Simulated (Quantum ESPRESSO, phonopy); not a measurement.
## LiBr: free energy at 0 K against volume, fitted and tested on a withheld row

System: LiBr, 1 Li and 1 Br in the cell, space group Fm-3m. From the study “LiBr (Fm-3m): phonons against volume”.

Method: DFT PBE+D3(BJ), scalar-relativistic, plane waves, GBRV ultrasoft pseudopotentials (Quantum ESPRESSO 7.5). Settings shared by all rows: cutoff 45 Ry. The supercell is 9.6 Å across at its narrowest and was not tested against a larger one: only its own wavevectors are exact, and acoustic branches between them, with the entropy at low temperature, can be off.

Computed values, one withheld:

```csv
volume (Å³/atom),free energy at 0 K (meV/atom)
19.064,3.78
19.453,1.76
19.842,1.28
20.231,2.20
20.62,?
21.106,8.57
```

Q: Choose a law, fit it, and give the withheld free energy at 0 K (volume = 20.62 Å³/atom).

**Law.** Energy against volume follows the Birch–Murnaghan form, which is a polynomial in the Eulerian strain: second order (which fixes B′ at 4), a parabola in t = (V/20.231)^(−2/3) − 1. In symbols, E = c0 + c1 t + c2 t², with free energy at 0 K in meV/atom.

**Fit.** Least squares on 5 rows gives c0 = 2.1828, c1 = -119.924 and c2 = 3941.62.

```csv
volume (Å³/atom),t,computed,fit,computed − fit
19.064,0.040404,3.78,3.772,0.008
19.453,0.026488,1.76,1.772,-0.012
19.842,0.013028,1.28,1.289,-0.009
20.231,0,2.20,2.183,0.017
21.106,-0.027833,8.57,8.574,-0.004
```

The slope vanishes at t = 0.01521, so the minimum lies at V = 20.231 × (1 + t)^(−3/2) = 19.78 Å³/atom. There B = V d²E/dV² = (4/9)(1 + t)² (d²E/dt²) / V = 29.3 GPa.

**Prediction.** At volume = 20.62 Å³/atom, t = -0.012617, so the law predicts 4.323 meV/atom. The computed value is 4.32 meV/atom, within one unit of its last digit of the prediction. The row lies between fitted rows, so this is an interpolation. The miss is of the size of the rounding of the printed values.

Measured cost of this study's runs, whether or not they are used above (PBE+D3(BJ), LiBr, cutoff 45 Ry), on shared hosts:

| program | run | atoms | k-mesh | supercell | hardware | runs | wall time |
| --- | --- | --- | --- | --- | --- | --- | --- |
| Quantum ESPRESSO's pw.x | SCF | 2 | 6×6×6 | – | 4 MPI ranks of Intel Xeon Platinum 8488C (Sapphire Rapids) | 1 | 3.1 s |
| Quantum ESPRESSO's pw.x | cell relaxation | 2 | 8×8×8 | – | 4 MPI ranks of Intel Xeon Platinum 8488C (Sapphire Rapids) | 1 | 16 s |
| Quantum ESPRESSO's pw.x | SCF | 2 | 8×8×8 | – | 4 MPI ranks of Intel Xeon Platinum 8488C (Sapphire Rapids) | 6 | 3.3 to 4.5 s each |
| Quantum ESPRESSO's d3hess.x | Hessian of the dispersion term | 2 | 8×8×8 | – | 1 thread of Intel Xeon Platinum 8488C (Sapphire Rapids) | 6 | 2 to 2.9 s each |
| Quantum ESPRESSO's ph.x | phonons by linear response | 2 | 8×8×8 | – | 4 MPI ranks of Intel Xeon Platinum 8488C (Sapphire Rapids) | 6 | 28 to 39 s each |
| Quantum ESPRESSO's pw.x | SCF | 54 in the unit cell | 2×2×2 | 3×3×3 | 2 MPI ranks of Intel Xeon Platinum 8488C (Sapphire Rapids) | 7 | 20 to 26 min each |

Each time is that of one step. Some steps read the files of earlier runs, which need not all be listed here.

[Logs are printed without paths, hosts, clocks, repeated set-up lines and the standing remarks that a program may print on its own settings, such as how far it seeks lower states.]

[Hosts, paths, dates, database ids (printed as entryN), source tags and the programs' standing remarks are cut or masked in the printed files.]

[A step with changed settings may run another functional than the one named; its input shows which.]
